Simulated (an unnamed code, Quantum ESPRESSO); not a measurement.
# TePb (Fm-3m): Raman and infrared activity

Which lines does TePb (Fm-3m) show in Raman and infrared spectra?

Main program and level: Quantum ESPRESSO 8.0 development, patched; DFT LDA, scalar-relativistic, plane waves, PseudoDojo norm-conserving pseudopotentials.

**Measured values to reproduce.**

“Correlated local dipoles in PbTe” (2017, arxiv:1709.02863) reports for PbTe, rocksalt, by single-crystal x-ray diffraction (melt-grown single-crystal fragment, about 42 um across, 125 K): lattice constant a (cubic lattice constant a at 125 K) 6.4397 ± 0.0001 Å.

“Lattice Properties of PbX (X = S, Se, Te): Experimental Studies and ab initio Calculations Including Spin-Orbit Effects” (2008, arxiv:0808.3152) quotes from earlier work for PbTe, rock salt (bulk crystal, 300 K): infrared mode (TO at Gamma) 32 cm⁻¹ [soft, strongly temperature-dependent mode (18 cm-1 at 5 K); room-temperature value not …].

Most raw output is cut from this account.

In doubt: the program warns that the response may not be converged on this k-mesh (step 10), which bears on the force constants and all frequencies.

## Step 1: Starting point

It takes space group Fm-3m (No. 225, cubic). The conventional cell has a = 6.462 Å, b = 6.462 Å, c = 6.462 Å, α = 90.00°, β = 90.00°, γ = 90.00°. Te has 6 Pb at 3.23 Å nearest. Nearest to Pb lie 6 Te at 3.23 Å. Farther neighbours and most contacts between anions are not listed.

As a file:

```
Te Pb
1.0
    -3.23100    0.00000    3.23100
     0.00000    3.23100    3.23100
    -3.23100    3.23100    0.00000
Te Pb
1 1
Direct
  0.50000 0.50000 0.50000
  0.00000 0.00000 0.00000
```

## Step 2: A probe with smearing

Before anything dear is run, a loose run with smearing shows whether this is a metal and how far the cell is from rest.

File probe.in:

```
&CONTROL
  calculation = 'scf'
  prefix      = 'x'
  outdir      = './tmp'
  pseudo_dir  = './pseudo'
  tprnfor     = .true.
  tstress     = .true.
  verbosity   = 'high'
/
&SYSTEM
  ibrav       = 2
  celldm(1)   = 12.21141022
  nat         = 2
  ntyp        = 2
  ecutwfc     = 82.0
  occupations = 'smearing'
  smearing    = 'gaussian'
  degauss     = 0.01
/
&ELECTRONS
  conv_thr         = 1.0d-07
  mixing_beta      = 0.7
  electron_maxstep = 100
/
ATOMIC_SPECIES
 Te    127.6000  Te.upf
 Pb    207.2000  Pb.upf
ATOMIC_POSITIONS crystal
 Te     0.500000000   0.500000000   0.500000000
 Pb     0.000000000   0.000000000   0.000000000
K_POINTS automatic
 6 6 6 0 0 0
```

On the command line:

```console
$ OMP_NUM_THREADS=1 mpirun -n 4 pw.x -nk 4 -in probe.in > probe.out
```

Read from the output:

```
volume per atom   : 33.73 Å³
pressure          : -1.708 GPa
gap on the k-mesh : 0.6554 eV
```

A gap of 0.66 eV opens on this mesh, so the crystal is taken as an insulator; the start stands at -1.7 GPa.

## Step 3: Relaxing the cell and atoms

The harmonic expansion starts where the forces on the atoms vanish, and stress shifts the frequencies, so cell and atoms are relaxed with tight thresholds.

File relax.in:

```
&CONTROL
  calculation   = 'vc-relax'
  prefix        = 'x'
  outdir        = './tmp'
  pseudo_dir    = './pseudo'
  tprnfor       = .true.
  tstress       = .true.
  forc_conv_thr = 2.0d-05
  etot_conv_thr = 1.0d-07
  nstep         = 40
/
&SYSTEM
  ibrav       = 2
  celldm(1)   = 12.21141022
  nat         = 2
  ntyp        = 2
  ecutwfc     = 82.0
  occupations = 'fixed'
  nbnd        = 17
/
&ELECTRONS
  conv_thr         = 1.0d-11
  mixing_beta      = 0.7
  electron_maxstep = 100
/
&IONS
/
&CELL
  press_conv_thr = 0.2
/
ATOMIC_SPECIES
 Te    127.6000  Te.upf
 Pb    207.2000  Pb.upf
ATOMIC_POSITIONS crystal
 Te     0.500000000   0.500000000   0.500000000
 Pb     0.000000000   0.000000000   0.000000000
K_POINTS automatic
 8 8 8 0 0 0
```

On the command line:

```console
$ OMP_NUM_THREADS=1 mpirun -n 4 pw.x -nk 4 -in relax.in > relax.out
```

Relaxation path:

```tsv
step	energy less that of the first step (eV)	largest force (eV/Å)	pressure (GPa)	volume (Å³)
1	0.0000	0.0000	-1.72	67.46
2	-0.0056	0.0000	-1.35	66.87
3	-0.0114	0.0000	-0.77	65.99
4	-0.0140	0.0000	0.04	64.88
5	-0.0140	0.0000	0.00	64.94
6	-0.0140	0.0000	0.00	64.94
7	-0.0138	0.0000	0.00	64.94
```

```tsv
conventional cell, symmetrised	before	after	change
a (Å)	6.462	6.380	-1.3 %
b (Å)	6.462	6.380	-1.3 %
c (Å)	6.462	6.380	-1.3 %
volume (Å³/atom)	33.73	32.47	-3.7 %
```

Final coordinates:

```
CELL_PARAMETERS angstrom
-3.19020 0.00000 3.19020
0.00000 3.19020 3.19020
-3.19020 3.19020 0.00000
ATOMIC_POSITIONS crystal
Te 0.50000 0.50000 0.50000
Pb 0.00000 0.00000 0.00000
```

The last row of the table of steps is pw.x's closing run on a basis chosen anew for the final cell, so its energy can jump.

Numbers from this step:

| Item | Value |
| --- | --- |
| volume per atom | 32.47 Å³ |
| pressure | -0.003000 GPa |
| gap on the k-mesh | 0.5755 eV |

The volume changes by -3.7 % from the cell with which this run began.

## Step 4: Self-consistent run for the response

Perturbation theory inherits every error of the wavefunctions, so the threshold is set near the limit of the arithmetic. With a gap, occupations are fixed, which also allows the response to an electric field.

File scf.in:

```
&CONTROL
  calculation = 'scf'
  prefix      = 'x'
  outdir      = './tmp'
  pseudo_dir  = './pseudo'
  tprnfor     = .true.
  tstress     = .true.
/
&SYSTEM
  ibrav       = 2
  celldm(1)   = 12.05719318
  nat         = 2
  ntyp        = 2
  ecutwfc     = 82.0
  occupations = 'fixed'
  nbnd        = 17
/
&ELECTRONS
  conv_thr         = 1.0d-12
  mixing_beta      = 0.7
  electron_maxstep = 100
/
ATOMIC_SPECIES
 Te    127.6000  Te.upf
 Pb    207.2000  Pb.upf
ATOMIC_POSITIONS crystal
 Te     0.500000000   0.500000000   0.500000000
 Pb     0.000000000   0.000000000   0.000000000
K_POINTS automatic
 8 8 8 0 0 0
```

On the command line:

```console
$ OMP_NUM_THREADS=1 mpirun -n 4 pw.x -nk 4 -in scf.in > scf.out
```

The cell stands at -0.0030 GPa, close enough for phonons.

## Step 5: Zone-centre response

At q = 0 one unit cell holds all displacements; symmetry groups them into irreducible representations that are solved one by one. The response to a field gives ε∞ and the Born charges, which polar modes need. Third-order response adds the Raman tensors.

File ph.in:

```
phonons
&INPUTPH
  prefix = 'x'
  outdir = './tmp'
  fildyn = 'g.dyn'
  tr2_ph = 1.0d-18
  epsil  = .true.
  lraman = .true.
  elop   = .true.
/
0.000000000000 0.000000000000 0.000000000000
```

On the command line:

```console
$ OMP_NUM_THREADS=1 mpirun -n 4 ph.x -nk 4 -in ph.in > ph.out
```

Read from the output:

```yaml
miss_of_the_charge_sum_rule: 0.05559 e
largest_acoustic_frequency_at_the_zone_centre_before_the_sum_rule: 1.07 cm⁻¹
highest_optical_zone_centre_mode_no_lo_to_term: 44.87 cm⁻¹
lowest_optical_zone_centre_mode: 44.87 cm⁻¹
mean_high_frequency_dielectric_constant: 34.58
largest_born_charge_in_size_third_of_the_trace: 5.901 e
```

Born charge (rows field, columns displacement), before the sum rule (e), principal values of the symmetric part by kind of site:

```tsv
atom	atoms with these values	low	middle	high	mean
Te1	1	-5.90	-5.90	-5.90	-5.90
Pb2	1	5.85	5.85	5.85	5.85
```

In full for Pb2:

```
5.85 0.00 0.00
0.00 5.85 0.00
0.00 0.00 5.85
```

High-frequency dielectric tensor:

```
34.58  0.00  0.00
 0.00 34.58  0.00
 0.00  0.00 34.58
```

The acoustic modes at Γ come out as far as 1.1 cm⁻¹ from zero, where they should vanish, a small numerical error; the Born charges miss their sum rule by 0.056 e, too much: mesh or cutoff is short for the field response.

## Step 6: Modes with the sum rule

A rigid shift of the crystal must cost nothing, but grids and finite bases break this; the acoustic sum rule is imposed before the matrix is diagonalised again. With Born charges the intensities follow, and the static dielectric tensor.

File dynmat.in:

```
&INPUT
  fildyn = 'g.dyn'
  asr    = 'simple'
  fileig = 'dynmat.eig'
  lperm  = .true.
/
```

On the command line:

```console
$ dynmat.x -in dynmat.in > dynmat.out
```

Read from the output:

```yaml
highest_optical_zone_centre_mode_no_lo_to_term: 44.83 cm⁻¹
lowest_optical_zone_centre_mode: 44.83 cm⁻¹
mean_static_dielectric_constant: 199.3
```

Unit eigenvectors of the mass-weighted matrix after the sum rule; no LO-TO term. Modes at Γ, with each element's share of the kinetic energy:

```tsv
mode	frequency (cm⁻¹)	symmetry	Te %	Pb %
1	0.0	acoustic	38	62
2	0.0	acoustic	38	62
3	0.0	acoustic	38	62
4	44.8	T1u	62	38
5	44.8	T1u	62	38
6	44.8	T1u	62	38
```

Displacements in mode 5 (44.8 cm⁻¹), the largest set to 1:
```
Te1  0.00  0.00  1.00
Pb2  0.00  0.00 -0.62
```

Degenerate modes summed, no LO-TO term. Lines of the infrared spectrum (strongest = 100):

```tsv
position (cm⁻¹)	lines merged	label	IR intensity, relative
45	3	T1u	100
```

Static dielectric tensor (ions relaxed, fixed cell):

```
199.3   0.0   0.0
  0.0 199.3   0.0
  0.0   0.0 199.3
```

The rule moves no optical mode by more than 0.1 cm⁻¹.

## Step 7: Sum rules set otherwise (asr no)

Without the rule the raw error of the acoustic modes shows.

File dynmat.in:

```
&INPUT
  fildyn = 'g.dyn'
  asr    = 'no'
  fileig = 'dynmat.eig'
  lperm  = .true.
/
```

On the command line:

```console
$ dynmat.x -in dynmat.in > dynmat.out
```

This step gave:

| Quantity | Value |
| --- | --- |
| highest optical zone-centre mode (no LO-TO term) | 44.87 cm⁻¹ |
| lowest optical zone-centre mode | 44.87 cm⁻¹ |

Zone-centre frequencies as printed; negative means imaginary. Modes:

```tsv
mode	frequency (cm⁻¹)
1	1.07
2	1.07
3	1.07
4	44.87
5	44.87
6	44.87
```

Against the first rule no mode moves by more than 1.1 cm⁻¹.

## Step 8: Sum rules set otherwise: a sum rule for molecules or wires on a crystal

This rule also removes rotations, which suits wires and not a crystal; it is tried to see the harm.

File dynmat.in:

```
&INPUT
  fildyn = 'g.dyn'
  asr    = 'one-dim'
  fileig = 'dynmat.eig'
  lperm  = .true.
/
```

On the command line:

```console
$ dynmat.x -in dynmat.in > dynmat.out
```

The run ended normally, but on settings that are not sound.

The fault: a sum rule for molecules or wires on a crystal; here no optical mode moves by more than 0.1 cm⁻¹.

Zone-centre frequencies as printed; negative means imaginary. Modes:

```tsv
mode	frequency (cm⁻¹)
1	0
2	0
3	0
4	44.85
5	44.85
6	44.85
```

## Step 9: Modes along a direction of q (1 0 0)

A longitudinal polar mode sets up a macroscopic field that stiffens it; the term hangs on the direction from which q goes to zero.

File dynmat.in:

```
&INPUT
  fildyn = 'g.dyn'
  asr    = 'simple'
  fileig = 'dynmat.eig'
  q(1)   = 1.0
  q(2)   = 0.0
  q(3)   = 0.0
/
```

On the command line:

```console
$ dynmat.x -in dynmat.in > dynmat.out
```

Read from the output:

```
highest mode moved by the LO-TO term : 107.6 cm⁻¹
```

Zone-centre frequencies as printed; negative means imaginary. Modes:

```tsv
mode	frequency (cm⁻¹)
1	0
2	0
3	0
4	44.83
5	44.83
6	107.6
```

The field moves one mode, from 45 to 108 cm⁻¹; the others stay.

## Step 10: The same in the unnamed code

The same cell goes through another code at the same cutoff. The files are of one family, but the unnamed code's library holds files of its own making for some heavy elements, so those for Pb and Te may differ. Its k mesh is centred on Γ.

This step: DFT LDA, scalar-relativistic, plane waves, norm-conserving pseudopotentials of its library (PseudoDojo's, some remade) (unnamed code).

File input.yaml:

```yaml
crystal:
  lattice:
    - [-3.1901959279, 0.0, 3.1901959279]
    - [0.0, 3.1901959279, 3.1901959279]
    - [-3.1901959279, 3.1901959279, 0.0]
  atoms:
    - { symbol: Te, position: [0.5, 0.5, 0.5] }
    - { symbol: Pb, position: [0.0, 0.0, 0.0] }
kpoints:
  mp_grid: { grid: [8, 8, 8] }
hamiltonian:
  xc: lda
  pseudopotentials: { kind: nc, accuracy: standard }
scf:
  occupations: { method: fixed }
output:
  eigenvalues: true
basis:
  ecutwfc: 1115.667
phonons:
  method: dfpt
  dielectric: true
  rigid_motions: translations
  raman: true
```

On the command line:

```console
$ dft run input.yaml --threads 4 --pin off --max-ram 8192MiB --backend cpu --events-out ev --progress --plain --runs-dir out
```

Wall time 8.6 min (4 threads); peak memory 2.5 GiB; 34 min of CPU time.

Numbers from this step:

* gap on the k-mesh: 0.5800 eV
* sum-rule residual before enforcement: 4.42e-4 eV/Å²
* miss of the charge sum rule: 0.001111 e
* estimated error of the dielectric tensor: 0.1544
* estimated error of the Born charges: 0.05284 e
* highest optical zone-centre mode (no LO-TO term): 44.34 cm⁻¹
* lowest optical zone-centre mode: 44.34 cm⁻¹
* mean high-frequency dielectric constant: 32.62
* largest Born charge in size (third of the trace): 6.019 e
* mean static dielectric constant: 209.4
* highest mode moved by the LO-TO term: 112.4 cm⁻¹

Transverse modes. Infrared lines, with heights relative to the strongest:

```tsv
position (cm⁻¹)	label	IR intensity ((D/Å)²/amu), degenerate modes summed, relative
44	T1u	100
```

The log warns that the force constants on this k mesh are to be taken as unconverged.

## Step 11: The two compared: QE PseudoDojo and the unnamed code, library NC

Numbers from this step:

| Property | Result |
| --- | --- |
| root-mean-square difference | 0.49 cm⁻¹ |
| largest difference | 0.49 cm⁻¹ |

Frequencies side by side, by row:

```tsv
q (reciprocal lattice)	mode	QE PseudoDojo (cm⁻¹)	unnamed code, library NC (cm⁻¹)
0 0 0	1	0	0
0 0 0	2	0	0
0 0 0	3	0	0
0 0 0	4	44.83	44.34
0 0 0	5	44.83	44.34
0 0 0	6	44.83	44.34
```

The two runs side by side. Further quantities:

```tsv
quantity	QE PseudoDojo	unnamed code, library NC
mean ε∞	34.58	32.62
largest Born charge in size (e; the first before, the second after the charge sum rule)	5.901	6.019
summed IR intensity ((D/Å)²/amu)	30.24	31.76
```

At the zone centre the largest difference (acoustic modes at Γ apart) is 1 % of the highest mode; ε∞ differs by 6.0 %.

## Step 12: Outcome

| Item | Value |
| --- | --- |
| space group after relaxation | Fm-3m |
| volume per atom | 32.5 Å³ |
| gap on the k-mesh | 0.575 eV |
| highest optical zone-centre mode (no LO-TO term) | 44.8 cm⁻¹ |
| highest mode moved by the LO-TO term (probably not converged in the k mesh) | 107.6 cm⁻¹ |
| mean high-frequency dielectric constant (probably not converged in the k mesh) | 34.6 |
| largest Born charge in size (third of the trace) (probably not converged in the k mesh) | 5.90 e |
| mean static dielectric constant (probably not converged in the k mesh) | 199.3 |
| imaginary optical modes at the zone centre (no q mesh in this session) | none |
| largest difference from the unnamed code, library NC | 0.49 cm⁻¹ |

In words: No mode is Raman active in this structure; the strongest infrared line lies at 45 cm⁻¹. At the LDA level the optical modes of TePb (Fm-3m) at the zone centre (no LO-TO term) lie at 45 cm⁻¹. Along the directions run, the highest mode that the macroscopic field moves lies at 108 cm⁻¹. Lattice motion raises the mean dielectric constant from 34.58 to 199.3. The Born charges miss their sum rule by 0.056 e, a sign that the k mesh or the cutoff is short for the field response. ε∞, the Born charges and what follows from them are probably not converged in the k mesh. The Lyddane-Sachs-Teller relation holds: (ωLO/ωTO)² is 5.76 and ε₀/ε∞ is 5.76. QE PseudoDojo and the unnamed code, library NC agree to 0.49 cm⁻¹ (1 % of the highest mode compared) on all solved modes but the acoustic ones at Γ, without the LO-TO term. The highest LO mode, which hangs on the field response, is 108 against 112 cm⁻¹. The mean ε∞ is 34.58 against 32.62: the first is summed on the ground state's k mesh, while the unnamed code refines the mesh of its field response, and the potentials differ. These are harmonic frequencies at zero temperature: anharmonic shifts and linewidths and thermal expansion are left out. Spin-orbit coupling is left out, which can matter for the heavy elements here. The total energies of the two programs lie far apart, so at least one potential file in the unnamed code's library differs from the published one read by the first program. The unnamed code's log warns that force constants on this k mesh are to be taken as unconverged, an error that the frequencies of both programs share. The build is a development version in which the Raman tensors of release 7.5 are mended; dynmat.x leaves out the electro-optic term of LO lines.

Computed beside measured:

```
                         quantity  measured  LDA PseudoDojo norm-conserving, Quantum ESPRESSO
           lattice constant a (Å)    6.4397                                    6.380 (-0.9 %)
infrared mode, TO at Gamma (cm⁻¹)        32                                      45 (+40.0 %)
```

Measured values from arxiv:1709.02863 (2017) and arxiv:0808.3152 (2008).

**Verdict.** The lattice constant a is off by -0.9 %: fair agreement. The infrared mode is off by +40.0 %. The grades are ours: good and fair within 0.7 and 1.5 % for the lattice constant a and 3 and 7 % for the infrared mode. Zero-point motion and thermal expansion (measured at up to 300 K) are not in the computed lattice constants and infrared mode. Limits of convergence are named above.

[Host names and launcher messages were left out of these logs when they were recorded.]

[Logs are printed without paths, hosts, clocks, repeated set-up lines and the standing remarks that a program may print on its own settings, such as how far it seeks lower states.]

[Hosts, paths, dates, database ids (printed as entryN), source tags and the programs' standing remarks are cut or masked in the printed files.]
